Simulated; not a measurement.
# TePb (Fm-3m): zone-centre modes against carrier density, part 2 of 2

Aim: how far do free carriers move the optical modes of TePb (Fm-3m)?

DFT LDA, scalar-relativistic, plane waves, PAW; PAW set soft_1.

So far. Step 3 (Bringing the structure to rest): Little changed from the start: no atom moved by 0.005 Å and no cell edge by 0.1 %.

**4. Tight relaxation**

Phonons need small forces and stress, so the relaxation is finished with tight tolerances on 12×12×12 k points.

Input file input.yaml:

```yaml
crystal:
  lattice:
    - [0.0, 3.1895970397, 3.1895970397]
    - [3.1895970397, 0.0, 3.1895970397]
    - [3.1895970397, 3.1895970397, 0.0]
  atoms:
    - { symbol: Te, position: [0.5, 0.5, 0.5] }
    - { symbol: Pb, position: [0.0, 0.0, 0.0] }
kpoints:
  mp_grid: { grid: [12, 12, 12] }
hamiltonian:
  xc: lda
  pseudopotentials: { kind: paw, paw: { folder: soft_1 }, xc_functional: pbe }
scf:
  occupations: { method: fixed }
output:
  forces: true
  stress: true
  eigenvalues: true
relax:
  adjacent_minimum: "off"
  f_tol: 0.001
  max_steps: 60
  cell: { stress_tol: 0.01 }
```

Started as:

```bash
dft run input.yaml --threads 8 --pin off --max-ram 16384MiB --backend cpu --events-out ev --progress --plain --runs-dir out
```

Numbers of over 12 decimals in the logs are rounded to 6 here.

The program printed:

```text
[...]
Crystal: 2 atoms, lattice volume = 64.899 Å³
Basis set: ecut = 420 eV, 1243 PW (Γ)
Bands: 19, of which v1, the nominal top of the filled ones, is band 15 counted from 1 (14 counted from 0)
Symmetry: 48 space group operations
[...]
k-points: 72 of 1728
[...]
k-point 71: bands = [... 11 lower, 0.8369, 5.0067, 5.0067, 8.6620, 10.6186, 14.2566, 14.2566, 15.9552]
--- Relaxed structure (3 steps of the walk, 3 accepted, 1 SCFs on fresh bases) ---
[...]
cell:  # Å, volume = 64.9312 Å³
    - [0, 3.190126, 3.190126]
    - [3.190126, 0, 3.190126]
    - [3.190126, 3.190126, 0]
  atoms:
    - { symbol: Te, position: [0.5, 0.5, 0.5] }
    - { symbol: Pb, position: [0, 0, 0] }
[key lines of the parts left out:]
SCF converged after 5 iterations
Free energy (F): -18432.131833 eV
Fermi energy:    9.052232 eV
P = ⅓ Tr σ = 0.0001 GPa (0.001 kbar)
```

Elapsed: 5 s, on 8 threads of Intel Xeon at 2.70GHz, shared host; peak memory 0.48 GiB; 28 s of CPU time.

Little changed from the start: no atom moved by 0.005 Å and no cell edge by 0.1 %.

Numbers from this step:

| Property | Result |
| --- | --- |
| pressure | 5.24e-5 GPa |
| gap on the k-mesh | 0.5759 eV |
| volume per atom | 32.47 Å³ |

The forces vanish by symmetry and the pressure is 0.000 GPa, within the tolerances set. The cell now holds 32.47 Å³/atom.

**5. Ground state of a member: no carriers**

The cell of the neutral crystal is kept with no carriers. The bands are sampled on 30×30×30 points with Fermi-Dirac filling of 0.03 eV.

input.yaml, the sections that differ from step 4:

```yaml
crystal:
  lattice:
    - [0.0, 3.1901259286, 3.1901259286]
    - [3.1901259286, 0.0, 3.1901259286]
    - [3.1901259286, 3.1901259286, 0.0]
  atoms:
    - { symbol: Te, position: [0.5, 0.5, 0.5] }
    - { symbol: Pb, position: [0.0, 0.0, 0.0] }
kpoints:
  mp_grid: { grid: [30, 30, 30] }
scf:
  occupations: { method: fermi_dirac, width: 0.03 }
# hamiltonian, output: as in step 4
# relax: removed
```

The program printed:

```text
[...]
Crystal: 2 atoms, lattice volume = 64.931 Å³
Basis set: ecut = 420 eV, 1243 PW (Γ)
Bands: 19, of which v1, the nominal top of the filled ones, is band 15 counted from 1 (14 counted from 0)
Symmetry: 48 space group operations
[...]
k-points: 752 of 27000
[...]
SCF iter   1: F=—  HF=-18432.522372 eV  |F-HF|=—  |Δ(HF+E_count)|=         —  Δρ=2.55e-2  dr2=1.14e0  ethr=3.10e-3  ⟨swp⟩=8.0  Hψ=85379  notcnv=0
[...]
SCF iter   7: F=-18432.131795 eV  HF=-18432.131795 eV  |F-HF|=5.42e-9  |Δ(HF+E_count)|=   5.38e-8  Δρ=3.27e-6  dr2=7.83e-9  ethr=2.23e-10  ⟨swp⟩=2.9  Hψ=51744  notcnv=0
SCF 1 converged in 7 iterations: F = -18432.131795 eV  dr2 = 7.83e-9
[...]
SCF converged after 7 iterations
Free energy (F): -18432.131795 eV
[...]
Internal energy: -18432.131795 eV  (E = F + TS)
E sigma→0 (E₀):  -18432.131795 eV
Entropy (-TS):   -0.000000 eV (-0.000 meV/atom)
Fermi energy:    9.341767 eV
[...]
--- Stress (GPa, compression-positive) ---
       -0.000673       0.000000       0.000000
        0.000000      -0.000673      -0.000000
       -0.000000       0.000000      -0.000673
  P = ⅓ Tr σ = -0.0007 GPa (-0.007 kbar)
--- Band table (eV; the first three rows and the last of 752) ---
  k-point 0: bands = [... 11 lower, 3.4106, 7.5833, 7.5833, 7.5833, 13.1015, 13.1015, 13.1015, 14.8275]
  k-point 1: bands = [... 11 lower, 3.3732, 7.5863, 7.5863, 7.6060, 13.0254, 13.0481, 13.0481, 14.7917]
  k-point 2: bands = [... 11 lower, 3.2645, 7.5954, 7.5954, 7.6705, 12.8213, 12.8994, 12.8994, 14.7142]
  k-point 751: bands = [... 11 lower, 0.8443, 4.9190, 5.0973, 8.5992, 10.6907, 14.0636, 14.4440, 15.7619]
```

Elapsed: 9.5 s, on 8 threads; peak memory 0.98 GiB.

The forces vanish by symmetry.

**6. Zone-centre modes of the member: no carriers**

The force constants come from the linear response of the density to a displacement.

The zone-centre modes follow for no carriers.

Changes to input.yaml since step 5:

```diff
@@ -16,4 +16,4 @@
 output:
-  forces: true
-  stress: true
   eigenvalues: true
+phonons:
+  method: dfpt
```

The program printed:

```text
[...]
Crystal: 2 atoms, lattice volume = 64.931 Å³
Basis set: ecut = 420 eV, 1243 PW (Γ), exchange–correlation on 64×64×64 points (8 copies of the dense FFT grid, shifted against one another)
Bands: 19, of which v1, the nominal top of the filled ones, is band 15 counted from 1 (14 counted from 0)
Symmetry: 48 space group operations
k-points: 1992 of 27000 (irreducible under 8 space group operations, time reversal used)
[...]
SCF iter   1: F=—  HF=-18432.522372 eV  |F-HF|=—  |Δ(HF+E_count)|=         —  Δρ=2.55e-2  dr2=1.14e0  ethr=3.10e-3  ⟨swp⟩=8.1  Hψ=227847  notcnv=0
[...]
SCF iter   9: F=-18432.131795 eV  HF=-18432.131795 eV  |F-HF|=3.64e-12  |Δ(HF+E_count)|=  1.31e-10  Δρ=8.76e-8  dr2=3.66e-12  ethr=1.00e-12  ⟨swp⟩=6.0  Hψ=233496  notcnv=0
SCF 1 converged in 9 iterations: F = -18432.131795 eV  dr2 = 3.66e-12
[...]
DFPT response loops at Γ: preconditioner auto → Kerker (q_TF=auto, 2.399 Å⁻¹) (partly filled bands, converged f_vac=0.009); β = 1.00, the filter's whole step (`scf.mixing.beta` (0.50) is not read by the response loops under this deck's `scf.mixing.preconditioner`; to damp them name `kerker` or `kerker_dos`, under which they read `scf.mixing.beta`, and type it under 1.00, their step now; both keys bind the ground state too); Broyden in place of MSR1
SCF converged after 9 iterations
Free energy (F): -18432.131795 eV
[...]
Internal energy: -18432.131795 eV  (E = F + TS)
E sigma→0 (E₀):  -18432.131795 eV
Entropy (-TS):   -0.000000 eV (-0.000 meV/atom)
Fermi energy:    9.341773 eV
[...]
--- Band table (eV; the first three rows and the last of 1992) ---
  k-point 0: bands = [... 11 lower, 3.4107, 7.5833, 7.5833, 7.5833, 13.1015, 13.1015, 13.1015, 14.8275]
  k-point 1: bands = [... 11 lower, 3.3732, 7.5863, 7.5863, 7.6059, 13.0255, 13.0481, 13.0481, 14.7917]
  k-point 2: bands = [... 11 lower, 3.2645, 7.5954, 7.5954, 7.6705, 12.8213, 12.8994, 12.8994, 14.7142]
  k-point 1991: bands = [... 11 lower, 0.8444, 4.9190, 5.0973, 8.5991, 10.6908, 14.0636, 14.4440, 15.7619]
--- Phonons (Γ-DFPT): 2 representative perturbations + reference, on 1992 of 27000 k-points (Σ response iterations 6) ---
  k mesh reduced under 8 symmetry operations, with k and −k counted as one. Each operation leaves every solved perturbation unchanged. A smaller set is not used because it would not reduce the number of displacements times k-points to solve
  ASR residual: 1.224e-4 → 0.000e0 eV/Å²; symmetrization residual: 8.454e-7 eV/Å²
  ASR residual per site (eV/Å²): 2.08e-5 1.22e-4
  Γ frequencies (cm⁻¹): 0.00 0.00 0.00 47.50 47.50 47.50
  non-analytic LO–TO correction: not included (Born effective charges unavailable; polar crystals: no LO–TO splitting at Γ)
```

Wall time 2.3 min (8 threads); peak memory 6.1 GiB.

Numbers from this step:

```yaml
sum_rule_residual_before_enforcement: 1.22e-4 eV/Å²
point_group: m-3m
highest_optical_mode_at_the_zone_centre_no_lo_to_term: 47.5 cm⁻¹
lowest_optical_zone_centre_mode: 47.5 cm⁻¹
```

Without the LO-TO term. Patterns of degenerate modes are one choice out of their space. Modes at Γ, with each element's share of the kinetic energy:

| mode | frequency (cm⁻¹) | symmetry | Te % | Pb % |
| --- | --- | --- | --- | --- |
| 1 | 0.0 | acoustic | 38 | 62 |
| 2 | 0.0 | acoustic | 38 | 62 |
| 3 | 0.0 | acoustic | 38 | 62 |
| 4 | 47.5 | T1u | 62 | 38 |
| 5 | 47.5 | T1u | 62 | 38 |
| 6 | 47.5 | T1u | 62 | 38 |

Displacements in mode 5 (47.5 cm⁻¹), the largest set to 1:
```
Te1  0.00  0.00  1.00
Pb2  0.00  0.00 -0.62
```

The optical mode without the LO-TO term lies at 47.5 cm⁻¹.

**7. Ground state of a member: 15 × 10²⁰ holes per cm³**

The cell of the neutral crystal is kept with 15 × 10²⁰ holes per cm³, balanced by a uniform background. The bands are sampled on 30×30×30 points with Fermi-Dirac filling of 0.03 eV.

Changes to input.yaml since step 6:

```diff
@@ -8,2 +8,3 @@
     - { symbol: Pb, position: [0.0, 0.0, 0.0] }
+total_charge: 0.097397
 kpoints:
@@ -16,4 +17,4 @@
 output:
+  forces: true
+  stress: true
   eigenvalues: true
-phonons:
-  method: dfpt
```

The program printed:

```text
[...]
Crystal: 2 atoms, lattice volume = 64.931 Å³
Basis set: ecut = 420 eV, 1243 PW (Γ)
Bands: 19, of which v1, the nominal top of the filled ones, is band 15 counted from 1 (14 counted from 0)
Symmetry: 48 space group operations
[...]
k-points: 752 of 27000
[...]
--- Band table (eV; the first three rows and the last of 752) ---
  k-point 0: bands = [... 11 lower, 3.4025, 7.5808, 7.5808, 7.5808, 13.1181, 13.1181, 13.1181, 14.8587]
  k-point 1: bands = [... 11 lower, 3.3652, 7.5838, 7.5838, 7.6035, 13.0424, 13.0647, 13.0647, 14.8242]
  k-point 2: bands = [... 11 lower, 3.2570, 7.5930, 7.5930, 7.6681, 12.8393, 12.9162, 12.9162, 14.7493]
  k-point 751: bands = [... 11 lower, 0.8557, 4.9334, 5.1109, 8.5943, 10.7098, 14.0855, 14.4603, 15.7794]
[key lines of the parts left out:]
SCF converged after 8 iterations
Free energy (F): -18432.990788 eV
Fermi energy:    8.742089 eV
P = ⅓ Tr σ = -0.3239 GPa (-3.239 kbar)
```

Elapsed: 8.9 s, on 8 threads; peak memory 0.98 GiB; 56 s of CPU time.

The forces vanish by symmetry.

**8. Zone-centre modes of the member: 15 × 10²⁰ holes per cm³**

The zone-centre modes follow for 15 × 10²⁰ holes per cm³.

Changes to input.yaml since step 7:

```diff
@@ -17,4 +17,4 @@
 output:
-  forces: true
-  stress: true
   eigenvalues: true
+phonons:
+  method: dfpt
```

The program printed:

```text
[...]
Crystal: 2 atoms, lattice volume = 64.931 Å³
Basis set: ecut = 420 eV, 1243 PW (Γ), exchange–correlation on 64×64×64 points (8 copies of the dense FFT grid, shifted against one another)
Bands: 19, of which v1, the nominal top of the filled ones, is band 15 counted from 1 (14 counted from 0)
Symmetry: 48 space group operations
k-points: 1992 of 27000 (irreducible under 8 space group operations, time reversal used)
[...]
k-point 1: bands = [... 11 lower, 3.3654, 7.5839, 7.5839, 7.6035, 13.0425, 13.0648, 13.0648, 14.8242]
  k-point 2: bands = [... 11 lower, 3.2571, 7.5930, 7.5930, 7.6682, 12.8394, 12.9162, 12.9162, 14.7493]
  k-point 1991: bands = [... 11 lower, 0.8558, 4.9335, 5.1109, 8.5943, 10.7099, 14.0855, 14.4603, 15.7795]
[...]
ASR residual: 7.191e-5 → 0.000e0 eV/Å²; symmetrization residual: 7.222e-6 eV/Å²
  ASR residual per site (eV/Å²): 2.12e-5 7.19e-5
  Γ frequencies (cm⁻¹): 0.00 0.00 0.00 50.77 50.77 50.77
[...]
[key lines of the parts left out:]
SCF converged after 11 iterations
Free energy (F): -18432.990789 eV
Fermi energy:    8.742161 eV
```

The job ended after 2.2 min (8 threads; peak memory 6.1 GiB).

Numbers from this step:

- sum-rule residual before enforcement: 7.19e-5 eV/Å²
- highest optical mode at the zone centre (no LO-TO term): 50.77 cm⁻¹
- lowest optical zone-centre mode: 50.77 cm⁻¹

Without the LO-TO term. Patterns of degenerate modes are one choice out of their space. The modes at Γ (shares of kinetic energy by element, %):

| mode | frequency (cm⁻¹) | symmetry | Te % | Pb % |
| --- | --- | --- | --- | --- |
| 1 | 0.0 | acoustic | 38 | 62 |
| 2 | 0.0 | acoustic | 38 | 62 |
| 3 | 0.0 | acoustic | 38 | 62 |
| 4 | 50.8 | T1u | 62 | 38 |
| 5 | 50.8 | T1u | 62 | 38 |
| 6 | 50.8 | T1u | 62 | 38 |

The optical mode without the LO-TO term lies at 50.8 cm⁻¹.

Between step 6 and this run (carriers -15 × 10²⁰ cm⁻³) the value for the highest optical mode at the zone centre (no LO-TO term) moves from 47.5 cm⁻¹ to 50.8 cm⁻¹ (+7 %).

**9. A check on a coarser mesh: 2 × 10²⁰ holes per cm³**

To see what the mesh is worth, the run for 2 × 10²⁰ holes per cm³ is repeated on 24×24×24 points.

Changes to input.yaml since step 8:

```diff
@@ -8,5 +8,5 @@
     - { symbol: Pb, position: [0.0, 0.0, 0.0] }
-total_charge: 0.097397
+total_charge: 0.012986
 kpoints:
-  mp_grid: { grid: [30, 30, 30] }
+  mp_grid: { grid: [24, 24, 24] }
 hamiltonian:
```

The program printed:

```text
[...]
Crystal: 2 atoms, lattice volume = 64.931 Å³
Basis set: ecut = 420 eV, 1243 PW (Γ), exchange–correlation on 64×64×64 points (8 copies of the dense FFT grid, shifted against one another)
Bands: 19, of which v1, the nominal top of the filled ones, is band 15 counted from 1 (14 counted from 0)
Symmetry: 48 space group operations
k-points: 1063 of 13824 (irreducible under 8 space group operations, time reversal used)
[...]
k-point 1: bands = [... 11 lower, 3.3513, 7.5878, 7.5878, 7.6182, 12.9869, 13.0211, 13.0211, 14.7786]
  k-point 2: bands = [... 11 lower, 3.1851, 7.6021, 7.6021, 7.7156, 12.6889, 12.7995, 12.7995, 14.6803]
  k-point 1062: bands = [... 11 lower, 0.8383, 5.0086, 5.0086, 8.6614, 10.6212, 14.2593, 14.2593, 15.9578]
[...]
ASR residual: 7.646e-5 → 0.000e0 eV/Å²; symmetrization residual: 1.659e-5 eV/Å²
  ASR residual per site (eV/Å²): 1.69e-5 7.65e-5
  Γ frequencies (cm⁻¹): 0.00 0.00 0.00 48.47 48.47 48.47
[...]
[key lines of the parts left out:]
SCF converged after 11 iterations
Free energy (F): -18432.247933 eV
Fermi energy:    8.894536 eV
```

It took 72 s on 8 threads; peak memory 3.4 GiB; 7 min of CPU time.

This step gave:

```yaml
sum_rule_residual_before_enforcement: 7.65e-5 eV/Å²
highest_optical_mode_at_the_zone_centre_no_lo_to_term: 48.47 cm⁻¹
lowest_optical_zone_centre_mode: 48.47 cm⁻¹
```

The highest mode comes at 48.5 cm⁻¹, against 48.5 cm⁻¹ on 30×30×30 points.

**10. A check on a coarser mesh: 10 × 10²⁰ holes per cm³**

To see what the mesh is worth, the run for 10 × 10²⁰ holes per cm³ is repeated on 24×24×24 points.

Changes to input.yaml since step 9:

```diff
@@ -8,3 +8,3 @@
     - { symbol: Pb, position: [0.0, 0.0, 0.0] }
-total_charge: 0.012986
+total_charge: 0.064931
 kpoints:
```

The program printed:

```text
[...]
Crystal: 2 atoms, lattice volume = 64.931 Å³
Basis set: ecut = 420 eV, 1243 PW (Γ), exchange–correlation on 64×64×64 points (8 copies of the dense FFT grid, shifted against one another)
Bands: 19, of which v1, the nominal top of the filled ones, is band 15 counted from 1 (14 counted from 0)
Symmetry: 48 space group operations
k-points: 1063 of 13824 (irreducible under 8 space group operations, time reversal used)
[...]
k-point 1: bands = [... 11 lower, 3.3472, 7.5866, 7.5866, 7.6170, 12.9960, 13.0300, 13.0300, 14.7963]
  k-point 2: bands = [... 11 lower, 3.1814, 7.6009, 7.6009, 7.7145, 12.6988, 12.8085, 12.8085, 14.6996]
  k-point 1062: bands = [... 11 lower, 0.8443, 5.0162, 5.0162, 8.6585, 10.6318, 14.2696, 14.2696, 15.9681]
[...]
ASR residual: 8.372e-5 → 0.000e0 eV/Å²; symmetrization residual: 1.500e-5 eV/Å²
  ASR residual per site (eV/Å²): 4.58e-6 8.37e-5
  Γ frequencies (cm⁻¹): 0.00 0.00 0.00 50.31 50.31 50.31
[...]
[key lines of the parts left out:]
SCF converged after 11 iterations
Free energy (F): -18432.706406 eV
Fermi energy:    8.773764 eV
```

The job ended after 76 s (8 threads; peak memory 3.4 GiB).

Numbers from this step:

```
sum-rule residual before enforcement                    : 8.37e-5 eV/Å²
highest optical mode at the zone centre (no LO-TO term) : 50.31 cm⁻¹
lowest optical zone-centre mode                         : 50.31 cm⁻¹
```

The highest mode comes at 50.3 cm⁻¹, against 50.2 cm⁻¹ on 30×30×30 points.

**11. All members side by side**

The members are set side by side, also those not shown above.

Electrons count positive and holes negative; without the LO-TO term; modes are tracked from the neutral crystal by their patterns, and those within 0.3 cm⁻¹ of each other stand once; the cell of the neutral crystal is kept and the atoms are relaxed where symmetry leaves them free; all runs use 30×30×30 k points and Fermi-Dirac smearing of 0.03 eV. Optical modes along the series:

| carriers (10²⁰ cm⁻³) | mode 4 T1u (cm⁻¹) |
| --- | --- |
| -15 | 50.77 |
| -10 | 50.17 |
| -6 | 49.54 |
| -4 | 49.07 |
| -2 | 48.46 |
| -1 | 48.07 |
| 0 | 47.5 |

**12. Summary of results**

| Item | Value |
| --- | --- |
| members | 7 |
| mode | mode 4 T1u |
| its frequency without carriers | 47.50 cm⁻¹ |
| its frequency at -15 × 10²⁰ cm⁻³ | 50.77 cm⁻¹ |

What this shows: At 15 × 10²⁰ holes per cm³ the optical mode has moved by +3.27 cm⁻¹ from 47.50 cm⁻¹. At 2 and 10 × 10²⁰ cm⁻³ the coarser mesh moves the optical modes by up to 0.14 cm⁻¹, a measure of the error left by the mesh there. The response is adiabatic: the carriers follow the ions at once. Where they cannot, as for a zone-centre mode faster than their scattering, measured shifts differ, and line shapes are not given here. The background stands for dopants without their size, scattering or local bonds, and the cell is that of the neutral crystal, although carriers also change the volume at rest, which would shift the modes as well. In a polar crystal the carriers also screen the field of the longitudinal modes, often the largest effect; only modes without that field are treated here. These are harmonic frequencies of a static lattice, with warm electrons: anharmonic shifts, linewidths and thermal expansion are left out. Spin-orbit coupling is left out, which can matter for the heavy elements here. The PAW files were made for PBE; the program adapts parts of them to the functional of the run, but their partial waves stay those of PBE, an approximation that was not tested in this session. Only the zone centre was solved, so an instability at another wavevector cannot show here.

[Logs are printed without paths, hosts, clocks, repeated set-up lines and the standing remarks that a program may print on its own settings, such as how far it seeks lower states.]

[Hosts, paths, dates, database ids (printed as entryN), source tags and the programs' standing remarks are cut or masked in the printed files.]
